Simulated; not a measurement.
## Si_C (+2) in a 54-atom cell of SiC (F-43m)

Aim: the structure, spin and electronic states of Si_C in SiC (F-43m) with charge +2. The model is a cell of 54 host atoms with 1 C taken out and 1 Si put in.

Program: an electronic-structure code. Level of theory: plane-wave PAW DFT, r2SCAN and PBEsol; relaxation and single points of a defect supercell at fixed charge in a uniform background. Results are calculated unless marked as measured.

**1. The starting structure**

The cell holds 54 atoms: 28 Si and 26 C. Its edges and angles: a = 9.242 Å, b = 9.242 Å, c = 9.242 Å, α = 60.0°, β = 60.0°, γ = 60.0°. It derives from SiC (space group F-43m). Nearest the centre at fractional (0.417, 0.417, 0.417): Si28 at 0.00 Å, Si29 at 1.89 Å, Si33 at 1.89 Å, Si45 at 1.89 Å, Si27 at 1.89 Å, C46 at 3.08 Å, C34 at 3.08 Å, C16 at 3.08 Å. The cell carries charge +2.

Screening for the image-charge correction: ε∞ = 7.06, ε0 = 10.43, computed on the host (DFPT, PBEsol, on the r2SCAN cell), and a cell off the functional's own equilibrium shifts the ionic part.

The cell's shortest repeat is 9.2 Å.

**2. Geometry, r2SCAN**

Each atom starts 0.05 Å or so off its site in a random direction: a symmetric start keeps its symmetry, and would miss off-centre moves and Jahn–Teller distortions. Forces are taken on a 2×2×2 shifted mesh. The cell holds 2 electrons fewer than the neutral one, with a uniform background that keeps it neutral on the whole.

qp2.relax/input.yaml

```yaml
crystal:
  lattice:
    - [0.0, 6.53488873, 6.53488873]
    - [6.53488873, 0.0, 6.53488873]
    - [6.53488873, 6.53488873, 0.0]
  atoms:
    - { symbol: Si, position: [0.0, 0.0, 0.0] }
    - { symbol: C, position: [0.08333333, 0.08333333, 0.08333333] }
    - { symbol: Si, position: [0.0, 0.0, 0.33333333] }
    - { symbol: C, position: [0.08333333, 0.08333333, 0.41666667] }
    - { symbol: Si, position: [0.0, 0.0, 0.66666667] }
    - { symbol: C, position: [0.08333333, 0.08333333, 0.75] }
    - { symbol: Si, position: [0.0, 0.33333333, 0.0] }
    - { symbol: C, position: [0.08333333, 0.41666667, 0.08333333] }
    - { symbol: Si, position: [0.0, 0.33333333, 0.33333333] }
    - { symbol: C, position: [0.08333333, 0.41666667, 0.41666667] }
    - { symbol: Si, position: [0.0, 0.33333333, 0.66666667] }
    - { symbol: C, position: [0.08333333, 0.41666667, 0.75] }
    - { symbol: Si, position: [0.0, 0.66666667, 0.0] }
    - { symbol: C, position: [0.08333333, 0.75, 0.08333333] }
    - { symbol: Si, position: [0.0, 0.66666667, 0.33333333] }
    - { symbol: C, position: [0.08333333, 0.75, 0.41666667] }
    - { symbol: Si, position: [0.0, 0.66666667, 0.66666667] }
    - { symbol: C, position: [0.08333333, 0.75, 0.75] }
    - { symbol: Si, position: [0.33333333, 0.0, 0.0] }
    - { symbol: C, position: [0.41666667, 0.08333333, 0.08333333] }
    - { symbol: Si, position: [0.33333333, 0.0, 0.33333333] }
    - { symbol: C, position: [0.41666667, 0.08333333, 0.41666667] }
    - { symbol: Si, position: [0.33333333, 0.0, 0.66666667] }
    - { symbol: C, position: [0.41666667, 0.08333333, 0.75] }
    - { symbol: Si, position: [0.33333333, 0.33333333, 0.0] }
    - { symbol: C, position: [0.41666667, 0.41666667, 0.08333333] }
    - { symbol: Si, position: [0.33333333, 0.33333333, 0.33333333] }
    - { symbol: Si, position: [0.41666667, 0.41666667, 0.41666667] }
    - { symbol: Si, position: [0.33333333, 0.33333333, 0.66666667] }
    - { symbol: C, position: [0.41666667, 0.41666667, 0.75] }
    - { symbol: Si, position: [0.33333333, 0.66666667, 0.0] }
    - { symbol: C, position: [0.41666667, 0.75, 0.08333333] }
    - { symbol: Si, position: [0.33333333, 0.66666667, 0.33333333] }
    - { symbol: C, position: [0.41666667, 0.75, 0.41666667] }
    - { symbol: Si, position: [0.33333333, 0.66666667, 0.66666667] }
    - { symbol: C, position: [0.41666667, 0.75, 0.75] }
    - { symbol: Si, position: [0.66666667, 0.0, 0.0] }
    - { symbol: C, position: [0.75, 0.08333333, 0.08333333] }
    - { symbol: Si, position: [0.66666667, 0.0, 0.33333333] }
    - { symbol: C, position: [0.75, 0.08333333, 0.41666667] }
    - { symbol: Si, position: [0.66666667, 0.0, 0.66666667] }
    - { symbol: C, position: [0.75, 0.08333333, 0.75] }
    - { symbol: Si, position: [0.66666667, 0.33333333, 0.0] }
    - { symbol: C, position: [0.75, 0.41666667, 0.08333333] }
    - { symbol: Si, position: [0.66666667, 0.33333333, 0.33333333] }
    - { symbol: C, position: [0.75, 0.41666667, 0.41666667] }
    - { symbol: Si, position: [0.66666667, 0.33333333, 0.66666667] }
    - { symbol: C, position: [0.75, 0.41666667, 0.75] }
    - { symbol: Si, position: [0.66666667, 0.66666667, 0.0] }
    - { symbol: C, position: [0.75, 0.75, 0.08333333] }
    - { symbol: Si, position: [0.66666667, 0.66666667, 0.33333333] }
    - { symbol: C, position: [0.75, 0.75, 0.41666667] }
    - { symbol: Si, position: [0.66666667, 0.66666667, 0.66666667] }
    - { symbol: C, position: [0.75, 0.75, 0.75] }
  host:
    repeats: [3, 3, 3]
    atoms:
      - { symbol: Si, position: [0.0, 0.0, 0.0] }
      - { symbol: C, position: [0.25, 0.25, 0.25] }
total_charge: 2
basis:
  ecutwfc: 500
  xc_grid: 2
hamiltonian:
  xc: r2scan
  pseudopotentials: { kind: paw, paw: { folder: soft_1 } }
kpoints:
  mp_grid: { grid: [2, 2, 2], shift: [0.5, 0.5, 0.5] }
scf:
  occupations: { method: fixed }
  max_iter: 100
output:
  forces: true
  charged_corrections:
    epsilon: 7.06
    static_epsilon: 10.43
    defect_position: [0.416667, 0.416667, 0.416667]
relax:
  f_tol: 0.02
  max_steps: 80
  random_displacement: { amplitude: 0.05, seed: 5667 }
checkpoint:
  write: "../qp2.relax.run"
  compress: false
  write_wavefunctions: true
  write_every: 100000
```

Launch:

```bash
> dft run input.yaml --threads 4 --pin off --max-ram 7536MiB --backend cpu --events-out ev --progress --plain --runs-dir out
```

Numbers of over 12 decimals in the logs are rounded to 6 here.

What it wrote:

```text
[... repeated set-up lines and file paths are left out, and long positions are rounded to six places ...]
Engine: dft, aarch64-unknown-linux-gnu
Pseudopotentials: kind: paw
Pseudopotential: Si, paw, valence charge 4, recommended cutoff 500 eV (meta_gga), soft_1/Si.paw
Pseudopotential: C, paw, valence charge 4, recommended cutoff 500 eV (meta_gga), soft_1/C.paw
Functional definition: r2SCAN
  parameter k0 = 0.174
  parameter k1 = 0.065
  parameter a1 = 4.9479
  exchange = r2scan_x(k0 = k0, k1 = k1, a1 = a1)
  correlation = r2scan_c
Crystal: 54 atoms, lattice volume = 558.142 Å³
Basis set: ecut = 500 eV, 14163 PW (Γ), exchange–correlation on 144×144×144 points (8 copies of the dense FFT grid, shifted against one another)
Bands: 161, of which v1, the nominal top of the filled ones, is band 107 counted from 1 (106 counted from 0)
Symmetry: 1 space group operations
k-points: 4 of 8 (time reversal used)
Non-local potential: Si, projectors of the file, l = 0: 2, l = 1: 2, l = 2: 1
Non-local potential: C, projectors of the file, l = 0: 2, l = 1: 2, l = 2: 1
PAW form: soft (Blöchl's): semilocal exchange-correlation on the pseudo side does not see the compensation charge
PAW frozen core: Si, regenerated for the run's functional (the file was generated under x = pbe(κ = 0.804, μ = 0.219515), c = pbe(β = 0.066725))
PAW frozen core: C, regenerated for the run's functional (the file was generated under x = pbe(κ = 0.804, μ = 0.219515), c = pbe(β = 0.066725))
PAW one-centre angular grid: Si, 302 points (default); XC on 160 Gauss nodes
PAW one-centre angular grid: C, 302 points (default); XC on 219 of its mesh's 2255 points in the sphere
Initial density: superposition of atomic densities (chi_scale 0.1, normalization cell, long waves kept (reshape's long-wave potential 0.16 eV rms))
Initial wavefunctions: pseudopotential atomic-orbital guess
Functional: x = r2scan, c = r2scan; τ floored in thin density (d = 2e-4 eV/Å³)
SCF iter   1: F=—  HF=-24489.399263 eV  |F-HF|=—  |Δ(HF+E_count)|=         —  Δρ=1.32e-1  dr2=1.19e2  dr2_τ=1.29e1  ethr=3.10e-3  ⟨swp⟩=5.0  Hψ=2277  notcnv=0  defer=207
preconditioner: auto → Resta (q_TF=auto, 2.325 Å⁻¹)  ε∞=4.0  [insulator: Δε(μ)=0.013 eV  Ē_g=13.384 eV  n_scr=112 (ndim 8)  ℏωp=23.0 eV  f_vac=0.000  ε∞_Penn≈4.0]
SCF iter   2: F=—  HF=-24459.577874 eV  |F-HF|=—  |Δ(HF+E_count)|=    2.98e1  Δρ=5.01e-2  dr2=1.39e1  dr2_τ=1.29e0  ethr=3.10e-3  ⟨swp⟩=3.2  Hψ=1382  notcnv=0  defer=207
SCF iter   3: F=—  HF=-24459.876024 eV  |F-HF|=—  |Δ(HF+E_count)|=   2.98e-1  Δρ=1.82e-2  dr2=1.29e0  dr2_τ=5.04e-2  ethr=3.10e-3  ⟨swp⟩=3.0  Hψ=864  notcnv=0  defer=207
SCF iter   4: F=—  HF=-24460.106254 eV  |F-HF|=—  |Δ(HF+E_count)|=   2.30e-1  Δρ=2.73e-3  dr2=6.06e-2  dr2_τ=4.59e-3  ethr=6.04e-4  ⟨swp⟩=3.0  Hψ=1002  notcnv=0  defer=207
SCF iter   5: F=—  HF=-24460.106629 eV  |F-HF|=—  |Δ(HF+E_count)|=   3.76e-4  Δρ=1.04e-3  dr2=1.01e-2  dr2_τ=8.77e-4  ethr=2.83e-5  ⟨swp⟩=3.0  Hψ=774  notcnv=0  defer=208
SCF iter   6: F=—  HF=-24460.105956 eV  |F-HF|=—  |Δ(HF+E_count)|=   6.74e-4  Δρ=3.19e-4  dr2=6.52e-4  dr2_τ=6.57e-5  ethr=4.70e-6  ⟨swp⟩=2.2  Hψ=810  notcnv=0  defer=208
SCF iter   7: F=—  HF=-24460.105846 eV  |F-HF|=—  |Δ(HF+E_count)|=   1.10e-4  Δρ=1.05e-4  dr2=8.60e-5  dr2_τ=6.99e-6  ethr=3.05e-7  ⟨swp⟩=2.5  Hψ=956  notcnv=0  defer=208
SCF iter   8: F=-24460.105851 eV  HF=-24460.105852 eV  |F-HF|=7.83e-7  |Δ(HF+E_count)|=   5.80e-6  Δρ=3.14e-5  dr2=6.03e-6  dr2_τ=5.71e-7  ethr=4.67e-9  ⟨swp⟩=3.5  Hψ=2294  notcnv=0
SCF 1 converged in 8 iterations: F = -24460.105851 eV  dr2 = 6.03e-6
  greatest PAW one-centre occupation: 0.789 electrons in one spin orbital (limit 2), on the Si atom at site 27 (counted from 0), in its partial waves of l = 0
relax step   1: F+E_penalty+E_count = -24460.10585077 eV  Δ(F+E_penalty+E_count) = +0.000e0 eV  max|allowed force component| = 9.457e0 eV/Å  Δτ_max = 0.0000 Å  (8 SCF iters, dr2 threshold 1.00e-5 eV, accepted)
[... the SCF cycles and remarks between the steps are left out from here to the last step ...]
relax step   2: F+E_penalty+E_count = -24466.73046909 eV  Δ(F+E_penalty+E_count) = -6.625e0 eV  max|allowed force component| = 3.024e0 eV/Å  Δτ_max = 0.1952 Å  (6 SCF iters, dr2 threshold 1.00e-4 eV, accepted)
relax step   3: F+E_penalty+E_count = -24468.25662867 eV  Δ(F+E_penalty+E_count) = -1.526e0 eV  max|allowed force component| = 8.715e-1 eV/Å  Δτ_max = 0.1756 Å  (14 SCF iters, dr2 threshold 1.00e-4 eV, accepted)
relax step   4: F+E_penalty+E_count = -24468.21407839 eV  Δ(F+E_penalty+E_count) = +4.255e-2 eV  max|allowed force component| = 1.020e0 eV/Å  Δτ_max = 0.0857 Å  (5 SCF iters, dr2 threshold 6.31e-5 eV, rejected (line search))
relax step   5: F+E_penalty+E_count = -24468.37588501 eV  Δ(F+E_penalty+E_count) = -1.193e-1 eV  max|allowed force component| = 1.336e-1 eV/Å  Δτ_max = 0.0423 Å  (8 SCF iters, accepted)
relax step   6: F+E_penalty+E_count = -24468.37911966 eV  Δ(F+E_penalty+E_count) = -3.235e-3 eV  max|allowed force component| = 2.783e-2 eV/Å  Δτ_max = 0.0101 Å  (5 SCF iters, dr2 threshold 1.12e-6 eV, accepted)
relax step   7: F+E_penalty+E_count = -24468.37923738 eV  Δ(F+E_penalty+E_count) = -1.177e-4 eV  max|allowed force component| = 1.476e-2 eV/Å  Δτ_max = 0.0023 Å  (5 SCF iters, accepted)
relax step   8: F+E_penalty+E_count = -24468.37926914 eV  Δ(F+E_penalty+E_count) = -3.176e-5 eV  max|allowed force component| = 8.300e-3 eV/Å  Δτ_max = 0.0016 Å  (5 SCF iters, accepted)
relax step   9: F+E_penalty+E_count = -24468.37928337 eV  Δ(F+E_penalty+E_count) = -1.423e-5 eV  max|allowed force component| = 8.092e-3 eV/Å  Δτ_max = 0.0006 Å  (5 SCF iters, accepted)
relax step  10: F+E_penalty+E_count = -24468.37934442 eV  Δ(F+E_penalty+E_count) = -6.105e-5 eV  max|allowed force component| = 1.169e-2 eV/Å  Δτ_max = 0.0030 Å  (6 SCF iters, accepted)
SCF iter   1: F=—  HF=-24468.382187 eV  |F-HF|=—  |Δ(HF+E_count)|=         —  Δρ=1.48e-3  dr2=2.29e-2  dr2_τ=9.01e-4  ethr=1.31e-4  ⟨swp⟩=4.0  Hψ=852  notcnv=0  defer=208
SCF iter   2: F=—  HF=-24468.380381 eV  |F-HF|=—  |Δ(HF+E_count)|=   1.81e-3  Δρ=6.81e-4  dr2=6.60e-3  dr2_τ=6.35e-4  ethr=1.07e-5  ⟨swp⟩=3.0  Hψ=782  notcnv=0  defer=208
SCF iter   3: F=—  HF=-24468.379664 eV  |F-HF|=—  |Δ(HF+E_count)|=   7.16e-4  Δρ=2.14e-4  dr2=2.55e-4  dr2_τ=4.62e-6  ethr=3.08e-6  ⟨swp⟩=2.0  Hψ=697  notcnv=0  defer=208
SCF iter   4: F=—  HF=-24468.379638 eV  |F-HF|=—  |Δ(HF+E_count)|=   2.63e-5  Δρ=7.76e-5  dr2=7.58e-5  dr2_τ=4.29e-6  ethr=1.19e-7  ⟨swp⟩=2.0  Hψ=827  notcnv=0  defer=192
SCF iter   5: F=—  HF=-24468.379397 eV  |F-HF|=—  |Δ(HF+E_count)|=   2.41e-4  Δρ=2.55e-5  dr2=6.40e-6  dr2_τ=7.84e-8  ethr=3.54e-8  ⟨swp⟩=2.0  Hψ=672  notcnv=0  defer=191
SCF iter   6: F=—  HF=-24468.379396 eV  |F-HF|=—  |Δ(HF+E_count)|=   7.30e-7  Δρ=5.84e-6  dr2=1.41e-7  dr2_τ=9.24e-9  ethr=2.99e-9  ⟨swp⟩=2.0  Hψ=777  notcnv=0  defer=191
SCF iter   7: F=-24468.379396 eV  HF=-24468.379396 eV  |F-HF|=7.92e-9  |Δ(HF+E_count)|=   6.76e-8  Δρ=1.61e-6  dr2=1.82e-8  dr2_τ=1.67e-9  ethr=4.67e-11  ⟨swp⟩=4.8  Hψ=2057  notcnv=0
SCF 11 converged in 7 iterations: F = -24468.379396 eV  dr2 = 1.82e-8
relax step  11: F+E_penalty+E_count = -24468.37939617 eV  Δ(F+E_penalty+E_count) = -5.175e-5 eV  max|allowed force component| = 1.384e-2 eV/Å  Δτ_max = 0.0053 Å  (7 SCF iters, accepted)
NSCF: frozen V_eff on 4 k-points
the band table was solved once a step of the walk had ended and its energy, with any forces and stress, was formed, with the checks that follow a solve (3886 applications of the Hamiltonian). They found nothing against the state; [...]
iter 1 solved again at ethr=8.55e-12 eV; its pass at ethr=3.10e-3 eV (dr2=1.83e-8 eV) is discarded
SCF iter   1: F=—  HF=-24468.379396 eV  |F-HF|=—  |Δ(HF+E_count)|=         —  Δρ=1.61e-6  dr2=1.83e-8  dr2_τ=1.67e-9  ethr=8.55e-12  ⟨swp⟩=1.0  Hψ=1800  notcnv=0
SCF iter   2: F=-24468.379396 eV  HF=-24468.379396 eV  |F-HF|=4.77e-10  |Δ(HF+E_count)|=  9.28e-10  Δρ=6.72e-7  dr2=2.61e-9  dr2_τ=2.70e-10  ethr=8.53e-12  ⟨swp⟩=3.0  Hψ=1503  notcnv=0
SCF 12 converged in 2 iterations: F = -24468.379396 eV  dr2 = 2.61e-9
NSCF: frozen V_eff on 4 k-points
the band table was solved once a step of the walk had ended and its energy, with any forces and stress, was formed, with the checks that follow a solve (2440 applications of the Hamiltonian). They found nothing against the state; [...]
SCF converged after 2 iterations
Free energy (F): -24468.379396 eV
Harris-Foulkes:  -24468.379396 eV  (|F-HF|=4.77e-10)
Internal energy: -24468.379396 eV  (E = F + TS)
E sigma→0 (E₀):  -24468.379396 eV
Fermi energy:    9.990810 eV
--- Per-component energies (eV) ---
  E_band       = 706.520303
  E_kinetic    = 3549.580110
  E_local      = -2519.481032  (includes V_loc(G=0)·N_el)
  E_nonlocal   = 1191.092547
  E_hartree    = 866.911314
  E_xc         = -2730.630783
  E_vxc        = -3147.221365  (∫ρ·V_xc dr)
  E_paw        = -17154.707234  (= ΣΔE_a)
  E_vpaw       = -246.772592  (= ΣTr[D̂ρ^β])
  E_aug_tail   = 0.000409  (compensation charges beyond the density's cutoff)
  E_vtau       = 145.499610  (kinetic-family band-sum trace: ∫τ·v_τ [+ j·A + Jᵃ·Aᵃ] dr)
  E_ewald      = -7668.360480
  E_core_change = -2.784248  (= ΣΔE_core)
  E_smearing   = -0.000000  (= −TS)
  E_closure    = 0.000000  (closes the sum)
  E_deformation_potential = 36.618831  (in the stress; not in F)
  Σ components = -24468.379396   (vs F -24468.379396, Δ=0.00e0)
--- Forces (eV/Å), atoms counted from 1 ---
  atom   1  Si     0.00187507    -0.00187089     0.00448234
  atom   2  C      0.00036308     0.00091506    -0.00027556
  [... 9 atoms left out ...]
  atom  12  C      0.00313180     0.00195707    -0.00085122
  [... 3 atoms left out ...]
  atom  16  C     -0.00393691     0.00314339    -0.01017857
  [... 10 atoms left out ...]
  atom  27  Si     0.00583344     0.00698022    -0.00956161
  atom  28  Si     0.00211163     0.00098371    -0.00307386
  atom  29  Si    -0.00700092    -0.00123751    -0.01111965
  atom  30  C     -0.00394209    -0.00301060     0.00495125
  [... 2 atoms left out ...]
  atom  33  Si    -0.00401783     0.00810316     0.01371111
  atom  34  C      0.00137054    -0.00111761    -0.00103949
  [... 10 atoms left out ...]
  atom  45  Si     0.00359102    -0.00234922     0.01027696
  atom  46  C     -0.00361578     0.00221646    -0.00217765
  [... 8 atoms left out ...]
  max |Σ_I F_I| component: 5.86e-3 eV/Å
--- Charged-cell corrections in eV (Makov–Payne, q = +2.000 e, ε = 10.430) ---
  F (periodic)     = -24468.379396  (uncorrected; the corrections below are reported, never added to it)
  E_corr1          = +0.968625  (monopole, q²α_M/2εL)
  F Makov-Payne    = -24467.410771  (F + E_corr1; no measured alignment; for a localised charge, not one spread in a band: unchecked)
  no potential alignment in this run, which stands beside a crystal: run the host's input off dft write-host-input, and read the two finished runs by dft place-levels (neither reads a slab, a wire or a sheet, whose cell leaves a vacuum)
--- Band table (eV) ---
  k-point 0: bands = ["-6.5880", "-5.5027", "-4.9049", "-4.8857", [... 153 left out ...] "18.0017", "18.0157", "18.2819", "18.3562"]
  k-point 1: bands = ["-6.2299", "-5.8608", "-5.4716", "-5.2019", [... 153 left out ...] "18.1032", "18.2105", "18.2110", "18.3134"]
  [... further k-points left out ...]
--- Relaxed structure (11 steps of the walk, 10 accepted, 0 SCFs on fresh bases) ---
  F+E_penalty+E_count = -24468.37939617 eV   max|allowed force component| = 1.384e-2 eV/Å
  atoms:
    - { symbol: Si, position: [-0.001197, -0.000118, -5.87328056697253e-6] }
    - { symbol: C, position: [0.082365, 0.083497, 0.083408] }
    [... 9 atoms left out ...]
    - { symbol: C, position: [0.078830, 0.418872, 0.750809] }
    [... 3 atoms left out ...]
    - { symbol: C, position: [0.076613, 0.753500, 0.418564] }
    [... 10 atoms left out ...]
    - { symbol: Si, position: [0.320327, 0.321385, 0.321740] }
    - { symbol: Si, position: [0.415920, 0.417092, 0.412824] }
    - { symbol: Si, position: [0.321037, 0.322089, 0.707186] }
    - { symbol: C, position: [0.417362, 0.418470, 0.753318] }
    [... 2 atoms left out ...]
    - { symbol: Si, position: [0.319078, 0.705996, 0.324063] }
    - { symbol: C, position: [0.416708, 0.754469, 0.418174] }
    [... 10 atoms left out ...]
    - { symbol: Si, position: [0.704931, 0.320163, 0.324145] }
    - { symbol: C, position: [0.753365, 0.417833, 0.418209] }
    [... 8 atoms left out ...]
```

It took 4.3 min on 4 threads of Arm Neoverse V1, shared host; peak memory 2.7 GiB; 16 min of CPU time.

Relaxation path:

```tsv
step	energy less that of the first step (eV)	largest force component (eV/Å)
1	0.0000	9.4570
2	-6.6246	3.0243
3	-8.1508	0.8715
4	-8.1082	1.0200
5	-8.2700	0.1336
6	-8.2733	0.0278
7	-8.2734	0.0148
8	-8.2734	0.0083
9	-8.2734	0.0081
10	-8.2735	0.0117
11	-8.2735	0.0138
```

Relaxation step 4 was tried and not accepted.

The atoms that moved most (Å, from the sites as typed, ahead of the random displacement, the mean shift of all atoms taken out):

```tsv
atom	dx	dy	dz	length
Si29	0.186	0.186	-0.152	0.303
Si45	-0.152	0.192	0.166	0.295
Si33	0.191	-0.152	0.166	0.295
Si27	-0.160	-0.159	-0.161	0.277
C26	-0.041	-0.042	0.008	0.059
C22	-0.041	0.006	-0.039	0.057
C10	0.006	-0.041	-0.039	0.057
C46	0.012	0.034	0.032	0.048
```

The largest force component ends at 0.0138 eV/Å, within the tolerance of 0.02 eV/Å. The energy fell by 8.27 eV, counted from the randomly displaced start.

Neighbours of Si28 at the end:

```tsv
atom	distance (Å)
Si27	2.131
Si33	2.181
Si45	2.182
Si29	2.222
C44	3.090
C32	3.091
C26	3.099
C10	3.117
C22	3.118
C12	3.120
C24	3.120
C16	3.123
C40	3.123
C34	3.147
C46	3.147
C30	3.160
```

[end of part 1 of 2]

[Logs are printed without paths, hosts, clocks, repeated set-up lines and the standing remarks that a program may print on its own settings, such as how far it seeks lower states.]

[Hosts, paths, dates, database ids (printed as entryN), source tags and the programs' standing remarks are cut or masked in the printed files.]

[A defect's name tells the site on which it was built; relaxed atoms can leave that site.]

[For some hosts the program warned that the k-mesh of the response run may be too coarse for force constants and the static dielectric constant; such warnings are not shown here.]
